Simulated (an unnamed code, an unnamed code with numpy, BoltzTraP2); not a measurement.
## Carriers in NaHF2

How do electrons and holes move in NaHF2? Find the band edges, their curvature and the transport coefficients against doping.

Main program and level: unnamed code; DFT PBEsol+D3(BJ), scalar-relativistic, plane waves, PAW.

Report form: the programs' logs are mostly left out.

## Step 1: Set-up

It takes space group C2 (No. 5, monoclinic). Conventional cell: a = 5.068 Å, b = 5.723 Å, c = 3.244 Å, α = 90.00°, β = 99.16°, γ = 90.00°. Nearest to Na lie 6 F at 2.30 to 2.47 Å. Nearest to H lie 2 F at 1.15 Å. Nearest to F lie 1 H at 1.15 Å and 3 Na at 2.30 to 2.47 Å. Farther neighbours and most contacts between anions are not listed.

## Step 2: A first look on a coarse mesh

A cheap first run: it tells metal from semiconductor and sets the mesh and the occupations of what follows.

input.yaml

```yaml
crystal:
  lattice:
    - [2.53409, -2.861674, 0.0]
    - [2.53409, 2.861674, 0.0]
    - [-0.516493, 0.0, 3.202842]
  atoms:
    - { symbol: Na, position: [0.262752, 0.737248, 0.5] }
    - { symbol: H, position: [0.901683, 0.098317, 0.0] }
    - { symbol: F, position: [0.123141, 0.283474, 0.89062] }
    - { symbol: F, position: [0.716526, 0.876859, 0.10938] }
kpoints:
  mp_grid: { grid: [6, 6, 6] }
hamiltonian:
  xc: pbesol
  dispersion: d3bj
scf:
  occupations: { method: gaussian, width: 0.1 }
output:
  forces: true
  stress: true
  eigenvalues: true
```

Launch:

```sh
dft run input.yaml --threads 2 --pin off --max-ram 5120MiB --backend cpu --events-out ev --progress --plain --runs-dir out
```

Elapsed: 2.6 s, on 2 threads of Arm Neoverse V1, shared host; peak memory 0.33 GiB; 4.7 s of CPU time.

A gap read on the k-mesh alone can miss the band edges.

Numbers from this step:

```
free energy                         : -3095.9211 eV
pressure                            : -2.313 GPa
energy per atom                     : -773.9803 eV
volume per atom                     : 11.61 Å³
VBM k                               : -0.5, -0.5, 0
CBM k                               : 0, 0, 0
gap on the ground-state mesh        : 6.413 eV
direct gap on the ground-state mesh : 6.890 eV
```

Force by atom:

| atom | x (eV/Å) | y (eV/Å) | z (eV/Å) | size |
| --- | --- | --- | --- | --- |
| Na1 | 0.0000 | -0.0299 | 0.0000 | 0.0299 |
| H2 | 0.0000 | -0.0338 | 0.0000 | 0.0338 |
| F3 | -0.0239 | 0.0318 | 0.0682 | 0.0790 |
| F4 | 0.0239 | 0.0318 | -0.0682 | 0.0790 |

The cell starts stretched (-2.3 GPa), and the mesh shows a gap of 6.41 eV.

## Step 3: Relaxing the structure

Gaps and masses hang on the geometry, which is therefore relaxed at this level first.

input.yaml, the sections that differ from step 2:

```yaml
kpoints:
  mp_grid: { grid: [6, 6, 8] }
scf:
  occupations: { method: gaussian, width: 0.02 }
relax:
  adjacent_minimum: "off"
  f_tol: 0.005
  max_steps: 80
  cell: { stress_tol: 0.05 }
# crystal, hamiltonian, output: as in step 2
```

Wall time 43 s (2 threads); peak memory 0.37 GiB; 84 s of CPU time.

Relaxation path:

| step | energy less that of the first step (eV) | largest force component (eV/Å) | pressure (GPa) | volume (Å³) |
| --- | --- | --- | --- | --- |
| 1 | 0.0000 | 0.0682 | -2.31 | 46.45 |
| 2 | -0.0210 | 0.0416 | -1.25 | 45.12 |
| 3 | -0.0355 | 0.0088 | 0.22 | 43.44 |
| 4 | -0.0352 | 0.0074 | 0.06 | 43.60 |
| 5 | -0.0348 | 0.0108 | 0.01 | 43.70 |
| 6 | -0.0350 | 0.0031 | 0.00 | 43.65 |
| 7* | -0.0279 | 0.0020 | -0.34 | 43.65 |
| 8 | -0.0298 | 0.0064 | -0.01 | 43.26 |
| 9 | -0.0298 | 0.0010 | 0.00 | 43.27 |
| 10* | -0.0283 | 0.0012 | -0.04 | 43.27 |
| 11 | -0.0286 | 0.0005 | 0.00 | 43.22 |
| 12* | -0.0283 | 0.0005 | 0.00 | 43.22 |

Relaxation steps marked * repeat the geometry before them on a plane-wave basis chosen anew for their cell, so energy and pressure can jump there. Relaxation step 5 was tried and not accepted.

The run keeps the 2 symmetry operations that it works with, so distortions that break them were not tested.

| cell as run | before | after | change |
| --- | --- | --- | --- |
| a (Å) | 3.822 | 3.757 | -1.7 % |
| b (Å) | 3.822 | 3.757 | -1.7 % |
| c (Å) | 3.244 | 3.140 | -3.2 % |
| α (°) | 96.06 | 96.87 | +0.8 % |
| β (°) | 96.06 | 96.87 | +0.8 % |
| γ (°) | 96.95 | 97.44 | +0.5 % |
| volume (Å³/atom) | 11.61 | 10.80 | -7.0 % |

The atoms that moved most (Å, as changes of fractional coordinates times the final cell):

```csv
atom,dx,dy,dz,length
F3,0.023,-0.004,0.031,0.039
F4,-0.023,-0.004,-0.031,0.039
Na1,0.000,0.008,0.000,0.008
```

The relaxed structure:

```xyz
4
Lattice="2.4785 -2.8232 -0.0256 2.4785 2.8232 -0.0256 -0.5375 0.0000 3.0937" Properties=species:S:1:pos:R:3 pbc="T T T"
Na    2.2098    1.3476    1.5213
H     2.4785   -2.2690   -0.0256
F     0.5523    0.4491    2.7758
F     3.8673    0.4491    0.2667
```

Numbers from this step:

```yaml
free_energy: -3095.9494 eV
pressure: -0.004669 GPa
energy_per_atom: -773.9874 eV
volume_per_atom: 10.80 Å³
gap_on_the_ground_state_mesh: 6.677 eV
direct_gap_on_the_ground_state_mesh: 7.130 eV
```

The relaxation ends with a largest force component of 5.0e-4 eV/Å and a pressure of 0.00 GPa.

## Step 4: Tight relaxation

The runs that follow take small differences, which need a base closer to rest than an ordinary relaxation gives.

input.yaml

```yaml
crystal:
  lattice:
    - [2.4785411824, -2.8231569942, -0.0256043023]
    - [2.4785411824, 2.8231569942, -0.0256043023]
    - [-0.5375324893, 0.0, 3.0937329482]
  atoms:
    - { symbol: Na, position: [0.2613265296, 0.7386734704, 0.5] }
    - { symbol: H, position: [0.9018517978, 0.0981482022, 0.0] }
    - { symbol: F, position: [0.1295378496, 0.2886141769, 0.9006883906] }
    - { symbol: F, position: [0.7113858231, 0.8704621504, 0.0993116094] }
kpoints:
  mp_grid: { grid: [6, 6, 8] }
hamiltonian:
  xc: pbesol
  dispersion: d3bj
scf:
  occupations: { method: fixed }
output:
  forces: true
  stress: true
  eigenvalues: true
relax:
  adjacent_minimum: "off"
  f_tol: 0.001
  max_steps: 60
  cell: { stress_tol: 0.01 }
```

The job ended after 7.6 s (2 threads; peak memory 0.36 GiB; 15 s of CPU time).

Little changed from the start: no atom moved by 0.005 Å and no cell edge by 0.1 %.

Numbers from this step:

```
pressure : -0.004653 GPa
```

## Step 5: Band mesh and path

Transport needs the bands over the whole zone. They are solved at fixed density on 10×10×12 points, with empty bands.

input.yaml, the sections that differ from step 4:

```yaml
kpoints:
  mp_grid: { grid: [6, 6, 8] }
  band_path:
    path:
      - [[0.0, 0.0, 0.0], [0.0, 0.0, 0.5], [-0.48933525, 0.48933525, 0.5]]
      - [[-0.51066475, -0.48933525, 0.5], [-0.5, -0.5, 0.5], [0.0, 0.0, 0.0], [-0.5, 0.5, 0.0]]
      - [[-0.5, 0.0, 0.5], [0.0, 0.0, 0.0], [-0.5, 0.0, 0.0]]
    npoints: 8
scf:
  occupations: { method: gaussian, width: 0.01 }
  n_extra_bands: 10
output:
  eigenvalues: true
  boltztrap: { nscf_kmesh: [10, 10, 12] }
checkpoint:
  read: start.run
  write: ck
  compress: false
  write_wavefunctions: false
  write_every: 100000
# crystal, hamiltonian: as in step 4
# relax: removed
```

It took 16 s on 2 threads; peak memory 0.38 GiB.

Numbers from this step:

```yaml
free_energy: -3095.9495 eV
```

The electronic bands at the labelled points (eV, zero at the Fermi level of the run; v1 is the highest filled band, c1 the lowest empty one):

| point | v4 | v3 | v2 | v1 | c1 |
| --- | --- | --- | --- | --- | --- |
| Γ | -4.08 | -4.03 | -3.86 | -3.79 | 3.34 |
| halfway | -4.39 | -4.09 | -3.89 | -3.73 | 4.76 |
| A | -4.36 | -4.11 | -3.87 | -3.81 | 7.52 |
| halfway | -4.62 | -4.01 | -3.94 | -3.81 | 8.15 |
| I2 | -5.14 | -4.14 | -3.85 | -3.43 | 8.56 |
| jump to I | -5.14 | -4.14 | -3.85 | -3.43 | 8.56 |
| halfway | -5.14 | -4.14 | -3.85 | -3.43 | 8.56 |
| M2 | -5.14 | -4.14 | -3.85 | -3.43 | 8.56 |
| halfway | -4.82 | -4.45 | -3.86 | -3.61 | 6.06 |
| Γ | -4.08 | -4.03 | -3.86 | -3.79 | 3.34 |
| halfway | -4.11 | -3.96 | -3.90 | -3.69 | 4.97 |
| Y | -4.03 | -3.97 | -3.79 | -3.34 | 7.93 |
| jump to L2 | -4.56 | -4.34 | -4.21 | -3.82 | 8.37 |
| halfway | -4.56 | -4.36 | -3.98 | -3.68 | 5.38 |
| Γ | -4.08 | -4.03 | -3.86 | -3.79 | 3.34 |
| halfway | -4.28 | -4.05 | -3.95 | -3.83 | 4.39 |
| V2 | -4.36 | -4.16 | -3.92 | -3.87 | 6.44 |

On this path the gap is indirect, 6.68 eV, with the valence top at Y and the conduction bottom at Γ. The least direct gap is 7.13 eV.

## Step 6: Curvature at the band edges

Central differences along 13 directions give the curvature at each extremum. Two step lengths are used, which the caption names.

input.yaml, the sections that differ from step 5:

```yaml
kpoints:
  mp_grid: { grid: [6, 6, 8] }
output:
  eigenvalues: true
  eigenstates:
    kpoints:
      - [0.0, 0.0, 0.0]
      - [0.003155777, 0.003155777, -0.000684408]
      - [-0.003594555, 0.003594555, 0.0]
      - [-3.26e-05, -3.26e-05, 0.003939063]
      - [-0.000310263, 0.004773205, -0.000483949]
      - [0.004773205, -0.000310263, -0.000483949]
      - [0.002208419, 0.002208419, 0.002301389]
      - [0.002254523, 0.002254523, -0.003269288]
      [... 98 more points cut here ...]
# crystal, hamiltonian, scf, checkpoint: as in step 5
```

The job ended after 7.2 s (2 threads; peak memory 0.35 GiB).

This step gave:

```yaml
gap: 6.677 eV
least_direct_gap_at_the_extrema: 7.130 eV
```

Principal masses from central differences at 0.008 and 0.03 1/Å; none where several bands meet, where no mass tensor could be fitted or where the gap at the point is too small for a parabola. Band extrema:

```
      band  point    k1    k2  k3  valleys in the zone  degeneracy  E - E_VBM (eV)  direct gap there (eV)  m1 (m_e)  m2 (m_e)  m3 (m_e)  DOS mass of one valley (m_e)  conductivity mass (m_e)  non-parabolicity (1/eV)
conduction      Γ     0     0   0                    1           1           6.677                   7.13     0.567     0.602     0.603                          0.59                     0.59                        -
   valence      Y  -0.5  -0.5   0                    1           1               0                  11.27      1.96      4.97      16.3                          5.41                     3.88                        -
```

Cartesian directions of the cell. Directional masses, by row:

```csv
band,point,branch from the edge,offset from the edge (eV),m along 100 (m_e),m along 010 (m_e),m along 001 (m_e),m along 110 (m_e),m along 101 (m_e),m along 011 (m_e),m along 111 (m_e)
conduction,Γ,1,0,0.574,0.602,0.595,0.588,0.599,0.599,0.6
valence,Y,1,0,4.96,1.96,15.7,2.8,6.83,3.48,3.86
```

Band alignment, in eV, zero at the valence-band maximum:

|  | energy (eV) |
| --- | --- |
| conduction Γ | 6.68 |
| valence Y | 0.00 |

The refined gap is 6.677 eV, within a few meV of the value on the ground-state mesh.

## Step 7: Boltzmann transport at constant relaxation time

Boltzmann transport with one relaxation time: doping only moves the chemical potential, and τ drops out of the Seebeck and Hall coefficients.

This step: DFT PBEsol+D3(BJ), scalar-relativistic, plane waves, PAW (unnamed code with numpy post-processing).

Numbers from this step:

```
hole density-of-states mass at 300 K     : 6.85 m_e, all valleys
electron density-of-states mass at 300 K : 0.584 m_e, all valleys; rough where light
gap used                                 : 6.677 eV
```

Rigid bands, constant relaxation time; rows that the mesh does not resolve are left out. Transport, by row, the first 40 of 46 rows:

```csv
T (K),"doping (cm^-3, + holes)",mu - E_VBM (eV),S x (uV/K),S y (uV/K),S z (uV/K),sigma/tau x (1/(Ω m s)),sigma/tau y (1/(Ω m s)),sigma/tau z (1/(Ω m s)),kappa_e/tau x (W/(m K s)),kappa_e/tau y (W/(m K s)),kappa_e/tau z (W/(m K s)),S² sigma/tau x (W/(m K² s)),S² sigma/tau y (W/(m K² s)),S² sigma/tau z (W/(m K² s)),"R_H, B along z (cm³/C)",Lorenz number (1e-8 V²/K²),conductivity mass (m_e),minority/majority carriers,mean S with tau ~ 1/DOS (uV/K)
300,-1.00e21,7.254,-18.8,-18.5,-17.7,4.34e19,4.22e19,4.26e19,3.04e14,2.94e14,3.02e14,1.53e10,1.44e10,1.33e10,-0.00614,2.34,0.659,6.20e-123,-12.1
300,-3.00e20,6.944,-40.2,-39.9,-40.4,1.36e19,1.30e19,1.36e19,9.58e13,9.16e13,9.52e13,2.20e10,2.07e10,2.22e10,-0.0207,2.34,0.631,3.30e-117,-27.3
300,-1.00e19,6.682,-231.2,-231,-233.5,4.92e17,4.68e17,4.62e17,2.81e12,2.69e12,2.70e12,2.63e10,2.50e10,2.52e10,-0.625,1.92,0.594,2.50e-111,-191.7
300,-3.00e18,6.646,-330.2,-329.9,-332.4,1.48e17,1.41e17,1.39e17,8.27e11,7.90e11,7.92e11,1.61e10,1.53e10,1.53e10,-2.09,1.88,0.593,3.40e-110,-288.5
300,-1.00e18,6.616,-423.5,-423.1,-425.7,4.93e16,4.70e16,4.63e16,2.74e11,2.62e11,2.62e11,8.85e9,8.42e9,8.38e9,-6.26,1.86,0.593,3.30e-109,-381.2
300,-1.00e17,6.555,-621.3,-620.9,-623.4,4.94e15,4.71e15,4.63e15,2.73e10,2.61e10,2.61e10,1.90e9,1.81e9,1.80e9,-62.6,1.86,0.592,3.40e-107,-578.7
300,1.00e17,0.2175,942.7,944.2,903.5,4.68e14,1.29e15,8.60e13,2.60e9,7.19e9,2.88e8,4.16e8,1.15e9,70200000,62.4,1.82,4.59,3.40e-107,884.7
300,1.00e18,0.1579,744.3,745.8,705.1,4.68e15,1.29e16,8.60e14,2.60e10,7.19e10,2.88e9,2.59e9,7.17e9,4.27e8,6.24,1.82,4.59,3.40e-109,686.3
300,3.00e18,0.1295,649.7,651.2,610.5,1.40e16,3.87e16,2.58e15,7.79e10,2.16e11,8.63e9,5.92e9,1.64e10,9.61e8,2.08,1.82,4.59,3.80e-110,591.7
300,1.00e19,0.0982,546.1,547.6,506.8,4.67e16,1.29e17,8.58e15,2.60e11,7.19e11,2.88e10,1.39e10,3.86e10,2.20e9,0.624,1.82,4.59,3.40e-111,488.2
300,3.00e19,0.0695,451.8,453.3,412.3,1.40e17,3.86e17,2.56e16,7.80e11,2.16e12,8.61e10,2.86e10,7.94e10,4.36e9,0.208,1.83,4.59,3.70e-112,394.1
300,1.00e20,0.037,349.6,351,309.1,4.66e17,1.29e18,8.42e16,2.60e12,7.21e12,2.85e11,5.69e10,1.58e11,8.05e9,0.0624,1.83,4.61,3.10e-113,292.6
300,3.00e20,0.005,259,260.3,215.9,1.38e18,3.84e18,2.42e17,7.85e12,2.17e13,8.39e11,9.29e10,2.60e11,1.13e10,0.0208,1.86,4.64,3.00e-114,204.1
300,1.00e21,-0.0382,167.7,168.8,116.2,4.50e18,1.25e19,6.91e17,2.63e13,7.28e13,2.61e12,1.27e11,3.57e11,9.33e9,0.00622,1.91,4.77,1.70e-115,119.5
600,-1.00e21,7.25,-37.8,-38.4,-36.5,4.27e19,4.15e19,4.20e19,6.09e14,5.91e14,5.98e14,6.12e10,6.12e10,5.59e10,-0.00623,2.37,0.67,1.80e-61,-23
600,-3.00e20,6.936,-78.2,-78.7,-78.8,1.35e19,1.29e19,1.34e19,1.81e14,1.74e14,1.79e14,8.25e10,8.00e10,8.35e10,-0.0208,2.23,0.636,2.50e-58,-52.1
600,-1.00e20,6.788,-139.3,-139.6,-141.8,4.66e18,4.44e18,4.56e18,5.73e13,5.48e13,5.61e13,9.05e10,8.65e10,9.17e10,-0.0625,2.05,0.619,1.30e-56,-103.2
600,-3.00e19,6.69,-227.7,-227.9,-230.8,1.43e18,1.36e18,1.38e18,1.64e13,1.57e13,1.60e13,7.39e10,7.05e10,7.33e10,-0.208,1.92,0.61,3.00e-55,-186.1
600,-1.00e19,6.622,-317.6,-317.7,-320.7,4.78e17,4.55e17,4.60e17,5.36e12,5.12e12,5.22e12,4.82e10,4.60e10,4.73e10,-0.625,1.88,0.607,3.30e-54,-273.8
600,-3.00e18,6.556,-419.6,-419.6,-422.8,1.44e17,1.37e17,1.38e17,1.60e12,1.53e12,1.55e12,2.53e10,2.41e10,2.47e10,-2.08,1.86,0.606,4.00e-53,-374.9
600,-1.00e18,6.498,-513.7,-513.8,-516.9,4.80e16,4.57e16,4.60e16,5.31e11,5.07e11,5.17e11,1.27e10,1.21e10,1.23e10,-6.25,1.86,0.606,3.70e-52,-468.8
600,-1.00e17,6.379,-711.9,-712,-715.1,4.80e15,4.57e15,4.60e15,5.30e10,5.07e10,5.16e10,2.43e9,2.32e9,2.35e9,-62.5,1.85,0.605,3.70e-50,-666.9
600,1.00e17,0.4936,1035,1028,1004,4.24e14,1.16e15,5.43e13,4.46e9,9.98e9,8.62e8,4.55e8,1.23e9,54700000,61.2,1.55,5.15,3.70e-50,979.8
600,1.00e18,0.3745,836.9,829.6,805.9,4.24e15,1.16e16,5.43e14,4.46e10,9.98e10,8.62e9,2.97e9,8.01e9,3.52e8,6.12,1.55,5.15,3.70e-52,781.4
600,3.00e18,0.3177,742.2,735,711.2,1.27e16,3.49e16,1.63e15,1.34e11,2.99e11,2.59e10,7.01e9,1.89e10,8.23e8,2.04,1.55,5.15,4.10e-53,686.7
600,1.00e19,0.2554,638.5,631.3,607.6,4.24e16,1.16e17,5.42e15,4.46e11,9.97e11,8.63e10,1.73e10,4.64e10,2.00e9,0.612,1.55,5.15,3.70e-54,583.1
600,3.00e19,0.1983,544,536.7,513.2,1.27e17,3.49e17,1.62e16,1.34e12,2.99e12,2.59e11,3.76e10,1.01e11,4.27e9,0.204,1.55,5.15,4.10e-55,488.6
600,1.00e20,0.1353,440.7,433.2,410.4,4.23e17,1.16e18,5.36e16,4.46e12,9.96e12,8.68e11,8.22e10,2.18e11,9.02e9,0.0612,1.56,5.16,3.60e-56,385.6
600,3.00e20,0.0761,347.2,339.4,318.7,1.26e18,3.47e18,1.56e17,1.34e13,2.98e13,2.64e12,1.52e11,3.99e11,1.59e10,0.0204,1.56,5.19,3.80e-57,293
600,1.00e21,0.0058,247.6,238.5,226.3,4.15e18,1.14e19,4.78e17,4.50e13,9.81e13,9.23e12,2.54e11,6.46e11,2.44e10,0.00607,1.59,5.29,3.00e-58,196
900,-1.00e21,7.244,-56.1,-56.9,-54.4,4.26e19,4.13e19,4.18e19,8.84e14,8.58e14,8.66e14,1.34e11,1.34e11,1.24e11,-0.00624,2.31,0.673,7.50e-41,-34.2
900,-3.00e20,6.923,-111.1,-112,-111.3,1.34e19,1.28e19,1.33e19,2.57e14,2.47e14,2.51e14,1.66e11,1.61e11,1.65e11,-0.0208,2.12,0.641,1.60e-38,-77.5
900,-1.00e20,6.759,-184,-184.6,-185.8,4.59e18,4.38e18,4.52e18,8.17e13,7.85e13,7.97e13,1.55e11,1.49e11,1.56e11,-0.0625,1.97,0.626,3.90e-37,-142.8
900,-3.00e19,6.636,-278.6,-279.1,-281,1.40e18,1.33e18,1.36e18,2.38e13,2.29e13,2.32e13,1.08e11,1.04e11,1.08e11,-0.208,1.9,0.62,6.40e-36,-233.8
900,-1.00e19,6.542,-370.5,-370.9,-373.1,4.67e17,4.46e17,4.55e17,7.85e12,7.54e12,7.64e12,6.41e10,6.13e10,6.34e10,-0.625,1.87,0.618,6.40e-35,-324.4
900,-3.00e18,6.446,-473.2,-473.7,-475.9,1.40e17,1.34e17,1.37e17,2.35e12,2.25e12,2.28e12,3.14e10,3.00e10,3.09e10,-2.08,1.86,0.617,7.40e-34,-426.7
900,-1.00e18,6.36,-567.6,-568.1,-570.3,4.68e16,4.46e16,4.56e16,7.81e11,7.50e11,7.60e11,1.51e10,1.44e10,1.48e10,-6.25,1.86,0.617,6.70e-33,-521
900,-1.00e17,6.181,-765.9,-766.3,-768.6,4.68e15,4.47e15,4.56e15,7.81e10,7.50e10,7.60e10,2.75e9,2.62e9,2.69e9,-62.5,1.86,0.617,6.80e-31,-719.2
900,1.00e17,0.793,1090,1066,1138,3.86e14,9.89e14,5.09e13,5.85e9,9.73e9,1.74e9,4.58e8,1.12e9,66000000,60.4,1.35,5.93,6.80e-31,1027
900,1.00e18,0.6145,891.3,867.8,940,3.86e15,9.89e15,5.09e14,5.85e10,9.73e10,1.74e10,3.07e9,7.45e9,4.50e8,6.04,1.35,5.93,6.80e-33,828.8
```

Mean of the diagonal. Table of Seebeck coefficient by p-type doping:

```
p-type doping (cm^-3)  300 K (μV/K)  600 K (μV/K)  900 K (μV/K)
               1.0e17           930          1022          1098
               1.0e18           732           824           900
               3.0e18           637           730           805
               1.0e19           534           626           701
               3.0e19           439           531           607
               1.0e20           337           428           504
               3.0e20           245           335           410
               1.0e21           151           237           311
```

The density of states has structure finer than the step of the table below, so its rows give means over 0.5 eV, whole bins alone (the curve runs from -1.5 to 8.14 eV). Peaks (eV: height): -1.02: 6.80, -0.70: 9.26, -0.46: 10.1.

Density of states against energy, zero at the valence-band maximum; means over each step:

| energy (eV) | density of states (states/eV/cell) |
| --- | --- |
| -1.0 | 5.58 |
| -0.5 | 7.82 |
| 0.0 | 1.02 |
| 0.5 | 0 |
| 1.0 | 0 |
| 1.5 | 0 |
| 2.0 | 0 |
| 2.5 | 0 |
| 3.0 | 0 |
| 3.5 | 0 |
| 4.0 | 0 |
| 4.5 | 0 |
| 5.0 | 0 |
| 5.5 | 0 |
| 6.0 | 0 |
| 6.5 | 0.00365 |
| 7.0 | 0.0816 |
| 7.5 | 0.150 |

Settings: bands on 10×10×12 points, 1880 star functions (5 a point), sums on 50×50×60; no shift of the gap.

The thermal density-of-states mass of electrons, 0.58 mₑ, agrees with 0.59 mₑ from the curvature and the valley count.

(Part 1 of 2 ends here.)

[Launcher and loader lines and one remark on files are left out of these logs.]

[Logs are printed without paths, hosts, clocks, repeated set-up lines and the standing remarks that a program may print on its own settings, such as how far it seeks lower states.]

[Hosts, paths, dates, database ids (printed as entryN), source tags and the programs' standing remarks are cut or masked in the printed files.]
